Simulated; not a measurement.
**SiC (Moissanite 3C, F-43m): modes against uniaxial strain along [110]**

Aim: how do the optical modes of SiC (Moissanite 3C, F-43m) shift and split under this strain?

Method: DFT LDA, scalar-relativistic, plane waves, PAW; PAW set soft_1.

Most raw output is cut from this account.

## Step 1: Set-up

Symmetry: F-43m, No. 216, cubic system. Conventional cell: a = 4.358 Å, b = 4.358 Å, c = 4.358 Å, α = 90.00°, β = 90.00°, γ = 90.00°. Nearest to C lie 4 Si at 1.89 Å. Nearest to Si lie 4 C at 1.89 Å. Farther neighbours are not listed.

## Step 2: Bringing the structure to rest

The cell and atoms are relaxed, since residual forces and stress would shift the frequencies.

Contents of input.yaml:

```yaml
crystal:
  lattice:
    - [0.0, 2.179, 2.179]
    - [2.179, 0.0, 2.179]
    - [2.179, 2.179, 0.0]
  atoms:
    - { symbol: C, position: [0.75, 0.75, 0.75] }
    - { symbol: Si, position: [0.0, 0.0, 0.0] }
kpoints:
  mp_grid: { grid: [10, 10, 10] }
hamiltonian:
  xc: lda
  pseudopotentials: { kind: paw, paw: { folder: soft_1 }, xc_functional: pbe }
scf:
  occupations: { method: gaussian, width: 0.02 }
output:
  forces: true
  stress: true
  eigenvalues: true
  write_density: true
  write_potential: true
  elf: true
  volumetric_format: npy
relax:
  adjacent_minimum: "off"
  f_tol: 0.005
  max_steps: 80
  cell: { stress_tol: 0.05 }
```

Launch:

```bash
> dft run input.yaml --threads 4 --pin off --max-ram 10240MiB --backend cpu --events-out ev --progress --plain --runs-dir out
```

Elapsed: 1.7 s, on 4 threads of Arm Neoverse V2, shared host; peak memory 0.27 GiB.

Relaxation path:

```
step  energy less that of the first step (eV)  largest force component (eV/Å)  pressure (GPa)  volume (Å³)
   1                                   0.0000                          0.0000           -4.42        20.69
   2                                  -0.0047                          0.0000           -2.11        20.47
   3                                  -0.0062                          0.0000            0.06        20.28
   4                                  -0.0062                          0.0000            0.00        20.29
  5*                                  -0.0057                          0.0000           -0.04        20.29
```

Relaxation steps marked * repeat the geometry before them on a plane-wave basis chosen anew for their cell, so energy and pressure can jump there.

The run keeps the 24 symmetry operations that it works with, so distortions that break them were not tested.

```
conventional cell, symmetrised  before  after  change
                         a (Å)   4.358  4.329  -0.7 %
                         b (Å)   4.358  4.329  -0.7 %
                         c (Å)   4.358  4.329  -0.7 %
              volume (Å³/atom)   10.35  10.14  -2.0 %
```

Final coordinates:

```xyz
2
Lattice="0.0000 2.1647 2.1647 2.1647 0.0000 2.1647 2.1647 2.1647 0.0000" Properties=species:S:1:pos:R:3 pbc="T T T"
C     3.2470    3.2470    3.2470
Si    0.0000    0.0000    0.0000
```

This step gave:

| Property | Result |
| --- | --- |
| pressure | -0.04065 GPa |
| gap on the k-mesh | 1.301 eV |
| volume per atom | 10.14 Å³ |

Valence density in the ac plane of a cell with a along [110], b along [-110] and c along [001] of the cube at fractional y = 0.500, with atoms of C and Si within 0.2 Å of it. It is the smooth field of the valence electrons, not physical close to the nuclei.

Values in e/Å³, 7 rows by 16 columns, each cell a mean:
```
1.0 0.6 0.3 0.1 0.1 0.2 0.4 0.9 1.0 0.6 0.3 0.1 0.1 0.2 0.4 0.9
1.7 1.4 0.6 0.3 0.3 0.5 1.0 1.6 1.7 1.4 0.6 0.3 0.3 0.5 1.0 1.6
1.3 1.1 0.8 0.4 0.3 0.6 1.0 1.3 1.3 1.1 0.8 0.4 0.3 0.6 1.0 1.3
0.3 0.4 0.4 0.2 0.2 0.3 0.4 0.4 0.3 0.4 0.4 0.2 0.2 0.3 0.4 0.4
0.1 0.1 0.2 0.3 0.3 0.3 0.2 0.1 0.1 0.1 0.2 0.3 0.3 0.3 0.2 0.1
0.1 0.1 0.1 0.2 0.2 0.1 0.1 0.1 0.1 0.1 0.1 0.2 0.2 0.1 0.1 0.1
0.2 0.2 0.1 0.1 0.1 0.1 0.1 0.2 0.2 0.2 0.1 0.1 0.1 0.1 0.1 0.2
```
Columns run along a (6.1 Å), rows up along c (4.3 Å), edges of the conventional cell, whose origin can differ from the input's. Atoms in or near the plane, at fractional coordinates: C at (0.50, 0.75), C at (0.00, 0.75), Si at (0.75, 0.50), Si at (0.25, 0.50).

ELF in the ac plane of a cell with a along [110], b along [-110] and c along [001] of the cube at fractional y = 0.500, with atoms of C and Si within 0.2 Å of it. It is the smooth field of the valence electrons, not physical close to the nuclei.

Ten even steps from '_' (0.03) to '@' (0.90), each cell a mean:
```
%%**--____..--##%%##++::____::++##
**##**::..--**##****##==....==##**
..**%%++--++%%**..--####--==####--
--%%@@##==##@@##--++@@@@++++@@@@++
%%@@@@**--**@@@@%%%%@@%%====%%@@%%
##%%##------##%%##%%%%++----++%%%%
--==--::::::--==--====::::::::====
....::------::..__..::--------::..
____::--==--::______..------::..__
____....::..__________........____
....__________......____________..
++--..______..--++==::________::==
```
Columns run along a (6.1 Å), rows up along c (4.3 Å), edges of the conventional cell, whose origin can differ from the input's. Atoms in or near the plane, at fractional coordinates: C at (0.50, 0.75), C at (0.00, 0.75), Si at (0.75, 0.50), Si at (0.25, 0.50).

Electrostatic potential energy in the ac plane of a cell with a along [110], b along [-110] and c along [001] of the cube at fractional y = 0.500, with atoms of C and Si within 0.2 Å of it. With pseudopotentials it is smooth inside the atoms' cores, unlike the true potential.

Ten even steps from '_' (-43 eV) to '@' (13 eV), each cell a mean:
```
%%@@@@@@@@@@@@@@%%%%@@@@@@@@@@@@%%
::**@@@@@@@@@@**::==%%@@@@@@@@%%==
__::%%@@@@@@%%::____**@@@@@@@@++__
__==##****####--__..**##****##**..
++##**------**##++**##==----==##**
@@%%====%%====%%@@%%**--##**--##@@
@@%%++--++--++%%@@@@##--++==--##@@
@@@@##==--==##@@@@@@%%++----**%%@@
@@@@@@%%##%%@@@@@@@@@@%%%%%%%%@@@@
@@@@@@@@@@@@@@@@@@@@@@@@@@@@@@@@@@
@@@@@@@@@@@@@@@@@@@@@@@@@@@@@@@@@@
@@@@@@@@@@@@@@@@@@@@@@@@@@@@@@@@@@
```
Columns run along a (6.1 Å; values clipped at the 3rd and 97th percentile), rows up along c (4.3 Å), edges of the conventional cell, whose origin can differ from the input's. Atoms in or near the plane, at fractional coordinates: C at (0.50, 0.75), C at (0.00, 0.75), Si at (0.75, 0.50), Si at (0.25, 0.50).

In this step the volume went from 10.35 to 10.14 Å³/atom.

## Step 3: Tight relaxation

Phonons need small forces and stress, so the relaxation is finished with tight tolerances on 12×12×12 k points.

Contents of input.yaml:

```yaml
crystal:
  lattice:
    - [0.0, 2.1646624425, 2.1646624425]
    - [2.1646624425, 0.0, 2.1646624425]
    - [2.1646624425, 2.1646624425, 0.0]
  atoms:
    - { symbol: C, position: [0.75, 0.75, 0.75] }
    - { symbol: Si, position: [0.0, 0.0, 0.0] }
kpoints:
  mp_grid: { grid: [12, 12, 12] }
hamiltonian:
  xc: lda
  pseudopotentials: { kind: paw, paw: { folder: soft_1 }, xc_functional: pbe }
scf:
  occupations: { method: fixed }
output:
  forces: true
  stress: true
  eigenvalues: true
relax:
  adjacent_minimum: "off"
  f_tol: 0.001
  max_steps: 60
  cell: { stress_tol: 0.01 }
```

Run time: 1.7 s. Hardware: 4 threads; peak memory 0.27 GiB; 5.9 s of CPU time.

Little changed from the start: no atom moved by 0.005 Å and no cell edge by 0.1 %.

This step gave:

```
pressure : -4.44e-5 GPa
```

The forces vanish by symmetry and the pressure is 0.000 GPa, within the tolerances set. The cell now holds 10.14 Å³/atom.

## Step 4: Zone-centre response at rest

The modes at rest are the reference of the series, and the response to a field gives the dielectric tensor and the Born charges.

input.yaml, the sections that differ from step 3:

```yaml
crystal:
  lattice:
    - [0.0, 2.1645341292, 2.1645341292]
    - [2.1645341292, 0.0, 2.1645341292]
    - [2.1645341292, 2.1645341292, 0.0]
  atoms:
    - { symbol: C, position: [0.75, 0.75, 0.75] }
    - { symbol: Si, position: [0.0, 0.0, 0.0] }
output:
  eigenvalues: true
phonons:
  method: dfpt
  dielectric: true
  rigid_motions: translations
# kpoints, hamiltonian, scf: as in step 3
# relax: removed
```

The job ended after 9.1 s (4 threads; peak memory 0.48 GiB).

This step gave:

```
sum-rule residual before enforcement                    : 1.41e-4 eV/Å²
miss of the charge sum rule                             : 6.99e-4 e
estimated error of the dielectric tensor                : 0.01880
estimated error of the Born charges                     : 0.009263 e
point group                                             : -43m
highest optical mode at the zone centre (no LO-TO term) : 797.8 cm⁻¹
lowest optical zone-centre mode                         : 797.8 cm⁻¹
mean high-frequency dielectric constant                 : 6.921
largest Born charge (third of the trace)                : -2.731 e
mean static dielectric constant                         : 10.30
top of the zone-centre spectrum with the field          : 973.3 cm⁻¹
```

Without the LO-TO term. Patterns of degenerate modes are one choice out of their space. Modes at Γ, with each element's share of the kinetic energy:

```
mode  frequency (cm⁻¹)  symmetry  C %  Si %
   1               0.0  acoustic   30    70
   2               0.0  acoustic   30    70
   3               0.0  acoustic   30    70
   4             797.8        T2   70    30
   5             797.8        T2   70    30
   6             797.8        T2   70    30
```

Displacements in mode 4 (797.8 cm⁻¹), the largest set to 1:
```
C1   1.00  0.00  0.00
Si2 -0.43  0.00  0.00
```

Optical modes at the zone centre, without and with the macroscopic field of the longitudinal modes; each column is sorted by frequency, so a row need not hold one and the same mode. Modes with and without the field, by row:

```
rank among optical modes  no field (cm⁻¹)  q along (1, 0, 0) (cm⁻¹)
                       1            797.8                     797.8
                       2            797.8                     797.8
                       3            797.8                     973.3
```

Born charge (rows field, columns displacement) (e), principal values of the symmetric part by kind of site:

```
atom  atoms with these values    low  middle   high   mean
  C1                        1  -2.73   -2.73  -2.73  -2.73
 Si2                        1   2.73    2.73   2.73   2.73
```

In full for Si2:

```
2.73 0.00 0.00
0.00 2.73 0.00
0.00 0.00 2.73
```

High-frequency dielectric tensor:

```
6.92 0.00 0.00
0.00 6.92 0.00
0.00 0.00 6.92
```

Static dielectric tensor (ions relaxed, fixed cell):

```
10.30  0.00  0.00
 0.00 10.30  0.00
 0.00  0.00 10.30
```

Transverse modes. Lines of the infrared spectrum (strongest = 100):

```
position (cm⁻¹)  label  relative intensity
            798     T2                 100
```

Before it was imposed, the acoustic sum rule was missed by 1.4e-4 eV/Å² and the charge sum rule by 7.0e-4 e. Small misses are needed for a sound result but don't prove that mesh and cutoff are converged. The lowest optical mode is real, 798 cm⁻¹.

## Step 5: Relaxation of a member: uniaxial strain of +4 % along [110]

The cell takes a uniaxial strain of +4 % along [110]. The strained length and the angles are held, while the rest of the cell and the atoms relax.

Contents of input.yaml:

```yaml
crystal:
  lattice:
    - [0.0412993602, 2.2098161341, 2.1395697538]
    - [2.2098161341, 0.0412993602, 2.1395697538]
    - [2.2511154944, 2.2511154944, 1.0e-10]
  atoms:
    - { symbol: C, position: [0.751331321, 0.751331321, 0.748668679] }
    - { symbol: Si, position: [-0.001331321, -0.001331321, 0.001331321] }
  conventional_axes: [[0, 0, 1], [1, -1, 0], [1, 1, -1]]
kpoints:
  mp_grid: { grid: [12, 12, 12] }
hamiltonian:
  xc: lda
  pseudopotentials: { kind: paw, paw: { folder: soft_1 }, xc_functional: pbe }
scf:
  occupations: { method: gaussian, width: 0.02 }
output:
  forces: true
  stress: true
  eigenvalues: true
relax:
  adjacent_minimum: "off"
  f_tol: 0.001
  max_steps: 60
  cell: { stress_tol: 0.01, fix: [a, angles] }
```

Run time: 7.3 s. Hardware: 4 threads; peak memory 0.37 GiB.

Relaxation path:

```
step  energy less that of the first step (eV)  largest force component (eV/Å)  pressure (GPa)  volume (Å³)
   1                                   0.0000                          0.0602           -6.30        20.89
   2                                  -0.0004                          0.0432           -5.88        20.84
   3                                  -0.0005                          0.0103           -5.60        20.81
   4                                  -0.0005                          0.0001           -5.66        20.82
  5*                                  -0.0004                          0.0001           -5.67        20.82
```

Relaxation steps marked * repeat the geometry before them on a plane-wave basis chosen anew for their cell, so energy and pressure can jump there.

The run keeps the 4 symmetry operations that it works with, so distortions that break them were not tested.

```
conventional cell, symmetrised  before  after  change
                         a (Å)   3.067  3.069  +0.1 %
                         b (Å)   3.184  3.184  +0.0 %
                         c (Å)   4.279  4.262  -0.4 %
              volume (Å³/atom)   10.44  10.41  -0.3 %
```

Final coordinates:

```xyz
2
Lattice="0.0406 2.2105 2.1310 2.2105 0.0406 2.1310 2.2511 2.2511 0.0000" Properties=species:S:1:pos:R:3 pbc="T T T"
C     3.3767    3.3767    3.2038
Si    0.0000    0.0000   -0.0074
```

This step gave:

* pressure: -5.668 GPa
* gap on the k-mesh: 0.8928 eV
* volume per atom: 10.41 Å³

The largest force component left is 0.073 meV/Å.

## Step 6: Zone-centre modes of the member: uniaxial strain of +4 % along [110]

The zone-centre modes follow for uniaxial strain of +4 % along [110].

input.yaml, the sections that differ from step 5:

```yaml
crystal:
  lattice:
    - [0.0406292922, 2.2104862021, 2.1309740135]
    - [2.2104862021, 0.0406292922, 2.1309740135]
    - [2.2511154944, 2.2511154944, 1.0e-10]
  atoms:
    - { symbol: C, position: [0.7517271706, 0.7517271706, 0.7482728294] }
    - { symbol: Si, position: [-0.0017271706, -0.0017271706, 0.0017271706] }
scf:
  occupations: { method: fixed }
output:
  eigenvalues: true
phonons:
  method: dfpt
# kpoints, hamiltonian: as in step 5
# relax: removed
```

It took 7.5 s on 4 threads; peak memory 0.47 GiB.

Numbers from this step:

```yaml
sum_rule_residual_before_enforcement: 6.46e-5 eV/Å²
point_group: mm2
highest_optical_mode_at_the_zone_centre_no_lo_to_term: 799.1 cm⁻¹
lowest_optical_zone_centre_mode: 747.8 cm⁻¹
```

Without the LO-TO term. Patterns of degenerate modes are one choice out of their space. The modes at Γ (shares of kinetic energy by element, %):

```
mode  frequency (cm⁻¹)  symmetry  C %  Si %
   1               0.0  acoustic   30    70
   2               0.0  acoustic   30    70
   3               0.0  acoustic   30    70
   4             747.8        B2   70    30
   5             769.9        A1   70    30
   6             799.1        B1   70    30
```

Displacements in mode 4 (747.8 cm⁻¹), the largest set to 1:
```
C1   1.00  1.00  0.00
Si2 -0.43 -0.43  0.00
```

Displacements in mode 6 (799.1 cm⁻¹), the largest set to 1:
```
C1   1.00 -1.00  0.00
Si2 -0.43  0.43  0.00
```

Without the LO-TO term the lowest optical mode is real, 748 cm⁻¹, and the highest lies at 799.1 cm⁻¹.

## Step 7: Relaxation of a member: uniaxial strain of -4 % along [110]

The cell takes a uniaxial strain of -4 % along [110]. The strained length and the angles are held, while the rest of the cell and the atoms relax.

Contents of input.yaml:

```yaml
crystal:
  lattice:
    - [-0.0412919507, 2.1192447147, 2.1883339317]
    - [2.1192447147, -0.0412919507, 2.1883339317]
    - [2.077952764, 2.077952764, 0.0]
  atoms:
    - { symbol: C, position: [0.7484584058, 0.7484584058, 0.7515415942] }
    - { symbol: Si, position: [0.0015415942, 0.0015415942, -0.0015415942] }
  conventional_axes: [[0, 0, 1], [1, -1, 0], [1, 1, -1]]
kpoints:
  mp_grid: { grid: [12, 12, 12] }
hamiltonian:
  xc: lda
  pseudopotentials: { kind: paw, paw: { folder: soft_1 }, xc_functional: pbe }
scf:
  occupations: { method: gaussian, width: 0.02 }
output:
  forces: true
  stress: true
  eigenvalues: true
relax:
  adjacent_minimum: "off"
  f_tol: 0.001
  max_steps: 60
  cell: { stress_tol: 0.01, fix: [a, angles] }
```

It took 9.7 s on 4 threads; peak memory 0.36 GiB; 37 s of CPU time.

The steps of the relaxation:

```
step  energy less that of the first step (eV)  largest force component (eV/Å)  pressure (GPa)  volume (Å³)
   1                                   0.0000                          0.1173            7.85        19.65
   2                                  -0.0004                          0.0814            7.33        19.68
   3                                  -0.0006                          0.0150            6.95        19.71
   4                                  -0.0006                          0.0000            7.00        19.71
  5*                                  -0.0006                          0.0001            7.01        19.71
   6                                  -0.0006                          0.0000            7.01        19.71
  7*                                  -0.0006                          0.0000            7.01        19.71
```

Relaxation steps marked * repeat the geometry before them on a plane-wave basis chosen anew for their cell, so energy and pressure can jump there.

The run keeps the 4 symmetry operations that it works with, so distortions that break them were not tested.

```
conventional cell, symmetrised  before  after  change
                         a (Å)   2.939  2.939  -0.0 %
                         b (Å)   3.055  3.054  -0.1 %
                         c (Å)   4.377  4.392  +0.4 %
              volume (Å³/atom)    9.82   9.85  +0.3 %
```

Final coordinates:

```
C Si
1.0
    -0.04063    2.11858    2.19606
     2.11858   -0.04063    2.19606
     2.07795    2.07795    0.00000
C Si
1 1
Cartesian
  3.1169 3.1169 3.2849
  0.0000 0.0000 0.0092
```

Numbers from this step:

```yaml
pressure: 7.005 GPa
gap_on_the_k_mesh: 0.8338 eV
volume_per_atom: 9.853 Å³
```

The largest force component left is 0.011 meV/Å.

[end of part 1 of 2]

[Logs are printed without paths, hosts, clocks, repeated set-up lines and the standing remarks that a program may print on its own settings, such as how far it seeks lower states.]

[Hosts, paths, dates, database ids (printed as entryN), source tags and the programs' standing remarks are cut or masked in the printed files.]
